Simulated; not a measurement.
# Br_F (−1) in a 36-atom cell of Cs2SiF6 (Fm-3m), part 2 of 2

How does the lattice of Cs2SiF6 (Fm-3m) respond to Br_F at charge −1, and which states lie at the filling edge? The model is a cell of 36 host atoms with 1 F taken out and 1 Br put in.

Plane-wave PAW DFT, PBEsol; relaxation and single points of a defect supercell at fixed charge in a uniform background.

So far. Step 2 (Relaxation, PBEsol): Among the bonds that opened: Si11–Br16 1.71 to 3.38 Å.

### Step 3. Single point on the relaxed structure

Level of this step: plane-wave PAW DFT, PBEsol; single point of a charged defect supercell on the structure relaxed with PBEsol.

This run also reports how far each state near the gap is spread, and the spin density at the nuclei.

The input, qm1_M1.point/input.yaml:

```yaml
crystal:
  checkpoint: "../qm1_M1.relax.run"
  host: checkpoint
total_charge: -1
basis:
  ecutwfc: 420
  xc_grid: 2
hamiltonian:
  xc: pbesol
kpoints:
  mp_grid: { grid: [1, 1, 1], shift: [0.25, 0.25, 0.25] }
magnetization:
  spin_polarized: true
  initial_magnetization: 1
  spin_locking: { lock_magnetization: hard }
scf:
  occupations: { method: fermi_dirac, width: 0.01 }
  max_iter: 100
output:
  forces: true
  eigenvalues: true
  charged_corrections:
    epsilon: 2.06
    static_epsilon: 5.66
    defect_position: [0.5, 0.806992, 0.5]
  eigenstates: { localisation: true }
  populations: true
  efg: {}
  band_densities: [{ bands: [v1, v1] }, { bands: [c1, c1] }]
  write_density: true
  write_potential: true
  volumetric_format: npy
  elf: true
checkpoint:
  read: "../qm1_M1.relax.run"
  write: "../qm1_M1.point.run"
  compress: false
  write_wavefunctions: false
  write_every: 100000
```

Command:

```sh
> dft run input.yaml --threads 4 --pin off --max-ram 13189MiB --backend cpu --events-out ev --progress --plain --runs-dir out
```

Numbers of over 12 decimals in the logs are rounded to 6 here.

Output:

```text
[...]
crystal.checkpoint: the structure is that of <dir>, a `relax` run, at its step 13: its result, under pbesol at a charge of -1 e; 36 atoms read, 0 with a starting moment; crystal.structure_sha256 for this input is
Cs: output.efg is read without spin–orbit coupling, which moves field gradients at and beside such atoms by some per cent and up to a factor of two; PAW files take it under magnetization.noncollinear and magnetization.spin_orbit
[...]
Crystal: 36 atoms, lattice volume = 692.040 Å³
Basis set: ecut = 420 eV, 13517 PW (Γ), exchange–correlation on 120×120×120 points (8 copies of the dense FFT grid, shifted against one another)
Bands: 165, of which v1, the nominal top of the filled ones, is band 129 counted from 1 (128 counted from 0)
Symmetry: 1 space group operations
[...]
k-points: 1
[...]
Stability of the state it starts from, as read at its close in the collinear treatment: not read negative (Ritz values of 1 − χ₀K, real part plus size of imaginary part, from 1.1 to 1.5, by its mixing steps under no symmetry); [...]
Starting moments: Σ|m| = 1 μB on 36 of 36 sites; this step starts from the density that it was given
[...]
iter 1 solved again at ethr=2.76e-11 eV; its pass at ethr=3.10e-3 eV (dr2=7.10e-8 eV) is discarded
[...]
SCF iter   2: F=-68358.724920 eV  HF=-68358.724920 eV  |F-HF|=1.41e-8  |Δ(HF+E_count)|=   3.59e-9  Δρ=1.11e-6 (↑1.07e-6 ↓1.11e-6)  dr2=3.09e-8  dr2_m=1.67e-10  M=1.000 μB ∫|m|=1.031 μB  ethr=2.76e-11  ⟨swp⟩=7.0  Hψ=1754  notcnv=0
SCF 1 converged in 2 iterations: F = -68358.724920 eV  dr2 = 3.09e-8
[...]
WARN: The input density's exchange-correlation potential varies sharply where the density is thin. Do not read a vacuum level from v_tot or v_xc, or from such a field of the output density. [...]
SCF converged after 2 iterations
Magnetization: 1.0000 μB (129.0000 up, 128.0000 down)
Absolute magnetization: 1.0306 μB (∫|ρ↑−ρ↓|, with the PAW one-centre terms)
[...]
Per-site moments (μB) at R_I (Å): [(0.00136692, 1.264745), (0.00171698, 1.306647), (0.00136868, 1.266486), [... 33 left out ...]
Free energy (F): -68358.724920 eV
[...]
Internal energy: -68358.724920 eV  (E = F + TS)
E sigma→0 (E₀):  -68358.724920 eV
Fermi energy:    7.483574 (↑ 7.959106, ↓ 6.001851) eV
[...]
--- Forces (eV/Å), atoms counted from 1 ---
  atom   1  Cs     0.00154660     0.00289416     0.00237102
  atom   2  Cs     0.00187144    -0.00253664    -0.00120859
  [... 1 atom left out ...]
  atom   4  Cs    -0.00110023    -0.00292617    -0.00030096
  [... 1 atom left out ...]
  atom   6  Cs     0.00058338    -0.00102172    -0.00082557
  [... 1 atom left out ...]
  atom   8  Cs    -0.00176035    -0.00134384     0.00222021
  [... 2 atoms left out ...]
  atom  11  Si     0.00432103    -0.00473099     0.00376818
  [... 4 atoms left out ...]
  atom  16  Br    -0.00117635    -0.00131942    -0.00068593
  [... 2 atoms left out ...]
  atom  19  F     -0.00322675     0.00147780    -0.00012822
  [... 3 atoms left out ...]
  atom  23  F     -0.00179378     0.00046340    -0.00130125
  [... 5 atoms left out ...]
  atom  29  F      0.00060828    -0.00197537    -0.00145469
  [... 5 atoms left out ...]
  atom  35  F      0.00262270     0.00397831    -0.00125812
  [... 1 atom left out ...]
  max |Σ_I F_I| component: 5.96e-5 eV/Å
--- PAW observables at the nuclei: V_zz in 10²¹ V/m², potentials from the cell's mean, atoms counted from 1 ---
  [... 2 lines on atoms farther from the defect left out ...]
  atom   2  Cs V_zz =    -5.720533   η = 0.0806   by run symmetry: allowed
            electrostatic potential = -9373.720134 V   contact ρ = 1897983.514874 e/Å³   contact ρ_s (e/Å³): all electrons +0.196923, valence +0.191076
  [... 2 lines on atoms farther from the defect left out ...]
  atom   4  Cs V_zz =    -5.727840   η = 0.0818   by run symmetry: allowed
[...]
atom   6  Cs V_zz =    -6.158956   η = 0.1116   by run symmetry: allowed
[...]
atom   8  Cs V_zz =    -6.165758   η = 0.1055   by run symmetry: allowed
[...]
atom  11  Si V_zz =    -3.479786   η = 0.0005   by run symmetry: allowed
[...]
atom  16  Br V_zz =    +4.334910   η = 0.2118   by run symmetry: allowed
[...]
atom  19  F  V_zz =    +9.505097   η = 0.0449   by run symmetry: allowed
[...]
atom  23  F  V_zz =    +9.504379   η = 0.0439   by run symmetry: allowed
[...]
atom  29  F  V_zz =    +9.495836   η = 0.0429   by run symmetry: allowed
[...]
atom  35  F  V_zz =    +9.513504   η = 0.0458   by run symmetry: allowed
[...]
--- Charged-cell corrections in eV (Makov–Payne, q = -1.000 e, ε = 2.060 of the electrons, 5.660 with the ions) ---
[...]
E_corr1          = +1.121112  (monopole, q²α_M/2εL)
  F Makov-Payne    = n/a  (the rows are of the electrons' constant alone; dft place-levels tells what screens the charge)
[...]
--- Band table (eV) ---
[...]
--- Löwdin populations: 36 sites ---
  site symbol       q [e]    m [muB]
     0     Cs      8.1240     0.0127
     1     Cs      8.1402     0.0096
  [... 1 atom left out ...]
     3     Cs      8.1403     0.0100
  [... 1 atom left out ...]
     5     Cs      8.1398     0.0106
  [... 1 atom left out ...]
     7     Cs      8.1398     0.0104
  [... 2 atoms left out ...]
    10     Si      2.6711     0.5950
  [... 4 atoms left out ...]
    15     Br      7.6081     0.0648
  [... 2 atoms left out ...]
    18      F      7.5529     0.0488
  [... 3 atoms left out ...]
    22      F      7.5526     0.0487
  [... 5 atoms left out ...]
    28      F      7.5527     0.0490
  [... 5 atoms left out ...]
    34      F      7.5528     0.0485
  [... 1 atom left out ...]
  spilling = 0.006654 (of n_electrons = 257.000000)
--- Band densities, each state counted as filled ---
  window                                       electrons  max residual (eV)  cut levels
  bands: [v1, v1]                    1.000000 + 1.000000             3.0e-5           0
  bands: [c1, c1]                    1.000000 + 1.000000             4.9e-5           0
```

Wall time 13 s (4 threads of Arm Neoverse V2, shared host); peak memory 1.4 GiB; 46 s of CPU time.

From eigenstates.tsv, first k-point; energies on the run's zero. The participation number counts the atoms that a state is spread over, of 36; bands count from 0.

```csv
spin,band,energy (eV),occupation,participation,largest share on,share
down,122,1.034,1.00,9.1,F15,0.14
down,123,1.037,1.00,10.9,F24,0.11
down,124,1.218,1.00,4.2,F35,0.25
down,125,3.716,1.00,1.5,Br16,0.82
down,126,3.867,1.00,1.5,Br16,0.82
down,127,3.884,1.00,1.5,Br16,0.82
down,128,8.118,0.00,6.2,Si11,0.35
down,129,9.192,0.00,28.7,Si11,0.07
down,130,9.787,0.00,23.9,F14,0.08
down,131,9.806,0.00,22.9,F26,0.06
down,132,9.990,0.00,15.3,Cs2,0.13
up,123,1.035,1.00,10.3,F24,0.12
up,124,1.161,1.00,4.2,F35,0.24
up,125,3.491,1.00,1.7,Br16,0.76
up,126,3.835,1.00,1.5,Br16,0.82
up,127,3.852,1.00,1.5,Br16,0.82
up,128,6.849,1.00,4.2,Si11,0.43
up,129,9.069,0.00,30.4,F14,0.05
up,130,9.774,0.00,23.4,F14,0.08
up,131,9.795,0.00,23.1,F26,0.06
up,132,9.982,0.00,15.2,Cs2,0.13
up,133,10.053,0.00,22.1,Cs4,0.10
```

Under PBEsol at one point at (¼, ¼, ¼), the highest filled state is spin up, spread over 4 of 36 atoms, and the lowest empty one, 1.27 eV above it, is spin down, spread over 6 of 36 atoms.

Löwdin populations of the atoms near the centre, and their excess over far atoms of the same element, which can also hold differences between inequivalent host sites (the log counts sites from 0):

```csv
atom,distance from the centre (Å),electrons,excess
Br16,1.56,7.608,-
Si11,1.82,2.671,0.470
F35,2.57,7.553,0.015
F19,2.57,7.553,0.015
F23,2.59,7.553,0.015
F29,2.59,7.553,0.015
Cs6,3.15,8.140,0.016
Cs4,3.16,8.140,0.017
```

The largest moments in the atoms' spheres: Si11 0.13, Br16 0.07, F29 0.05, F19 0.05, F23 0.05, F35 0.05 μB.

Contact couplings A = (2/3) μ0 ge μB gN μN ρs / (2S h), for each element's most abundant magnetic isotope:

```csv
atom,isotope,distance from the centre (Å),contact spin density (e/Å³),A (MHz)
Si11,29Si,1.82,12.8,-1680.6
F29,19F,2.59,1.02,634.4
F23,19F,2.59,1.01,631.2
F19,19F,2.57,1.00,624.3
F35,19F,2.57,0.996,621.2
Br16,79Br,1.56,1.58,262.4
F27,19F,3.53,0.127,79.3
Cs5,133Cs,5.05,0.387,33.8
Cs1,133Cs,5.04,0.382,33.4
Cs3,133Cs,5.05,0.381,33.4
```

Spin density in the bc plane at fractional x = 0.500, through the centre, with atoms of Si and F and Br within 0.45 Å of it.

Ten even steps from '0' (0.00 e/Å³) to '9' (0.33 e/Å³), each cell a mean:
```
0000000000000000000000000
0000000000000000000000000
0000000000000000000000000
0000000000000000000000000
0000000000000000000000000
0100000000000000000000000
2100000000000000000000000
7100000000000000000000002
1000000000000000000000000
0000000000000000000001221
0000000000000000000002474
0000000000000000010002695
0000000000000000010002695
0000000000000000000001343
0000000000000000000000110
4100000000000000000000001
5100000000000000000000002
1100000000000000000000000
0000000000000000000000000
0000000000000000000000000
0000000000000000000000000
0000000000000000000000000
0000000000000000000000000
0000000000000000000000000
```
Columns run along b (8.8 Å), rows up along c (8.8 Å). Atoms in or near the plane, at fractional coordinates: Si at (0.01, 0.50), Si at (0.50, 0.00), F at (0.30, 0.00), Br at (0.63, 0.50), F at (0.02, 0.70), F at (0.49, 0.19), F at (0.02, 0.30), F at (0.49, 0.81), F at (0.21, 0.50), F at (0.69, 0.00).

Electrostatic potential energy in the bc plane at fractional x = 0.500, through the centre, with atoms of Si and F and Br within 0.45 Å of it. With pseudopotentials it is smooth inside the atoms' cores, unlike the true potential.

Values in eV, 13 rows by 16 columns, each cell a mean:
```
 10  10  10   7 -18 -21  -7 -34 -39 -12 -15 -23   3   9   9   9
 10  10   9   9   9   8   5 -16 -20   3   8   9   9   9   9  10
  2   8   9   8   8   9   5 -30 -34   1   9   9   8   8   9   8
-37 -11   9   8   8   8   9   3   2  10  10   9   8   9   9 -14
-24  -4   8   9   9   9  10  10  10   8   6   8   9   9   8  -5
-31 -12  -4 -13   2  10  10  10   4 -26 -36 -11   8  10   4 -17
-50 -29 -23 -39 -13  10  10  10  -3 -47 -51 -30   7   9   1 -37
-20  -5   3  -2   7  10  10  10   7 -12 -22  -2   9  10   6  -8
-33  -9   8   9   9   9  10  10  10   9   9   9   9   9   9 -11
-29  -6   9   8   8   8   9  -5  -8   8   9   9   8   9   9  -8
  8   9   9   8   8   9   5 -32 -36   0   9   9   8   9   9   9
 10  10   9   9   7   5   4 -13 -17   1   6   5   9   9   9  10
  9  10  10   5 -27 -32 -12 -42 -46 -17 -25 -33  -1   9   9   9
```
Columns run along b (8.8 Å; values clipped at the 3rd and 97th percentile), rows up along c (8.8 Å). Atoms in or near the plane, at fractional coordinates: Si at (0.01, 0.50), Si at (0.50, 0.00), F at (0.30, 0.00), Br at (0.63, 0.50), F at (0.02, 0.70), F at (0.49, 0.19), F at (0.02, 0.30), F at (0.49, 0.81), F at (0.21, 0.50), F at (0.69, 0.00).

ELF in the bc plane at fractional x = 0.500, through the centre, with atoms of Si and F and Br within 0.45 Å of it. It is the smooth field of the valence electrons, not physical close to the nuclei.

Values, 13 rows by 16 columns, each cell a mean:
```
0.00 0.00 0.11 0.56 0.78 0.72 0.48 0.24 0.25 0.38 0.70 0.76 0.67 0.20 0.01 0.00
0.10 0.04 0.01 0.13 0.32 0.22 0.26 0.69 0.73 0.37 0.17 0.34 0.19 0.03 0.01 0.06
0.63 0.48 0.11 0.01 0.01 0.05 0.57 0.74 0.70 0.67 0.09 0.01 0.01 0.01 0.15 0.53
0.67 0.77 0.30 0.01 0.01 0.02 0.27 0.56 0.52 0.24 0.07 0.05 0.02 0.02 0.36 0.79
0.72 0.58 0.14 0.16 0.12 0.02 0.01 0.07 0.22 0.49 0.67 0.57 0.21 0.07 0.23 0.62
0.38 0.28 0.54 0.75 0.67 0.17 0.03 0.45 0.80 0.74 0.59 0.82 0.51 0.34 0.71 0.56
0.26 0.42 0.75 0.64 0.78 0.28 0.05 0.58 0.86 0.41 0.07 0.72 0.58 0.49 0.95 0.71
0.52 0.29 0.38 0.65 0.55 0.12 0.03 0.33 0.70 0.81 0.77 0.82 0.45 0.26 0.54 0.51
0.68 0.68 0.18 0.06 0.04 0.01 0.03 0.10 0.13 0.28 0.47 0.39 0.12 0.04 0.25 0.69
0.73 0.75 0.28 0.01 0.01 0.03 0.41 0.71 0.69 0.39 0.05 0.02 0.01 0.02 0.34 0.77
0.49 0.34 0.06 0.01 0.02 0.05 0.54 0.72 0.68 0.64 0.08 0.02 0.01 0.01 0.09 0.38
0.05 0.02 0.02 0.24 0.52 0.39 0.22 0.61 0.67 0.28 0.32 0.54 0.34 0.06 0.00 0.03
0.00 0.00 0.14 0.61 0.76 0.70 0.60 0.19 0.17 0.49 0.72 0.71 0.71 0.25 0.01 0.00
```
Columns run along b (8.8 Å), rows up along c (8.8 Å). Atoms in or near the plane, at fractional coordinates: Si at (0.01, 0.50), Si at (0.50, 0.00), F at (0.30, 0.00), Br at (0.63, 0.50), F at (0.02, 0.70), F at (0.49, 0.19), F at (0.02, 0.30), F at (0.49, 0.81), F at (0.21, 0.50), F at (0.69, 0.00).

### Step 4. A series in k-mesh

The input, qm1_M1.s0/input.yaml:

```yaml
crystal:
  checkpoint: "../qm1_M1.relax.run"
  host: checkpoint
total_charge: -1
basis:
  ecutwfc: 420
  xc_grid: 2
hamiltonian:
  xc: pbesol
kpoints:
  mp_grid: { grid: [1, 1, 1] }
magnetization:
  spin_polarized: true
  initial_magnetization: 1
  spin_locking: { lock_magnetization: hard }
scf:
  occupations: { method: fermi_dirac, width: 0.01 }
  max_iter: 100
output:
  forces: true
  eigenvalues: true
  charged_corrections:
    epsilon: 2.06
    static_epsilon: 5.66
    defect_position: [0.5, 0.806992, 0.5]
checkpoint:
  read: "../qm1_M1.relax.run"
  write: "../qm1_M1.s0.run"
  compress: false
  write_wavefunctions: false
  write_every: 100000
```

Single points on the same structure, on Arm Neoverse V2, shared host:

```csv
setting,threads,energy less the last (eV),largest force (eV/Å),SCF cycles,time,peak memory (GiB)
1x1x1 Gamma,4,-0.0154,0.227,9,8.1 s,1.0
1x1x1 zone corner,4,0.1023,0.126,7,6.8 s,1.3
2x2x2 Gamma,4,0.0024,0.013,5,41 s,3.2
2x2x2 shifted,4,-0.0006,0.013,5,44 s,2.5
3x3x3 Gamma,4,0.0000,0.013,5,2.6 min,3.7
```

From the caveats of place-levels on the PBEsol run of this state at one point at (¼, ¼, ¼), each cut to its opening words:

- charge −1 (1 μB): its alignment with the host at atomic sites is doubtful: the mean over the far sites moves by -0.0605 eV from their farther parts to their nearer, more than [...]
- charge −1 (1 μB): its displacements don't fall off away from the defect: farther atoms stand 0.067 Å off the host's places
- charge −1 (1 μB): flagged: stability check not made

### Step 5. Summary of results

| Item | Value |
| --- | --- |
| charge | −1 |
| total moment | 1.00 μB, locked in the input |
| energy gained in the first finished relaxation of this state as set up | 6.62 eV, from the randomly displaced start |
| largest displacement from the ideal sites | 1.56 Å |
| neighbours of Br16 | F 3.00, F 3.00, F 3.00, F 3.00, Cs 3.33, Cs 3.33, Cs 3.33, Cs 3.33, Si 3.38 Å |
| move of Br16 off its site | 1.56 Å |
| highest filled state at the first k-point | spin up, spread over 4 of 36 atoms |
| lowest empty state at the first k-point | 1.27 eV above it, spin down, spread over 6 of 36 atoms |
| largest contact hyperfine coupling | -1681 MHz (29Si, Si11) |

**Reading.** At charge −1 the cell relaxes by 6.62 eV from its start (a figure that depends in part on that start) in its first finished relaxation; after the last one (PBEsol) atoms stand up to 1.56 Å from the ideal sites; at the first k-point the highest filled state is spread over 4 of 36 atoms and the lowest empty one lies 1.27 eV above it. place-levels (PBEsol) holds charge −1 at 1 μB, and puts (0/−1) at 7.43 eV above the valence top, with a gap of 7.21 eV. The energy fell by 6.618 eV from the randomly displaced start; against the sites as typed, Br16 ends farthest off, by 1.56 Å, once the mean shift is taken out. Br16 ends 1.56 Å from where it was put, so the defect's name tells the start alone. Against a neutral run at the same places, place-levels reads the difference in charge as narrow (1.11 Å where it is widest against the cell, wide from 1.53 Å); the carrier so read can be that of either run. Limits: one k-point off the zone centre stands for the whole zone; the images are only 8.8 Å apart; PBEsol makes the gap too small and tends to spread out bound carriers; spin–orbit coupling, which can matter with heavy atoms, is left out.

[Logs are printed without paths, hosts, clocks, repeated set-up lines and the standing remarks that a program may print on its own settings, such as how far it seeks lower states.]

[Hosts, paths, dates, database ids (printed as entryN), source tags and the programs' standing remarks are cut or masked in the printed files.]

[A defect's name tells the site on which it was built; relaxed atoms can leave that site.]

[For some hosts the program warned that the k-mesh of the response run may be too coarse for force constants and the static dielectric constant; such warnings are not shown here.]
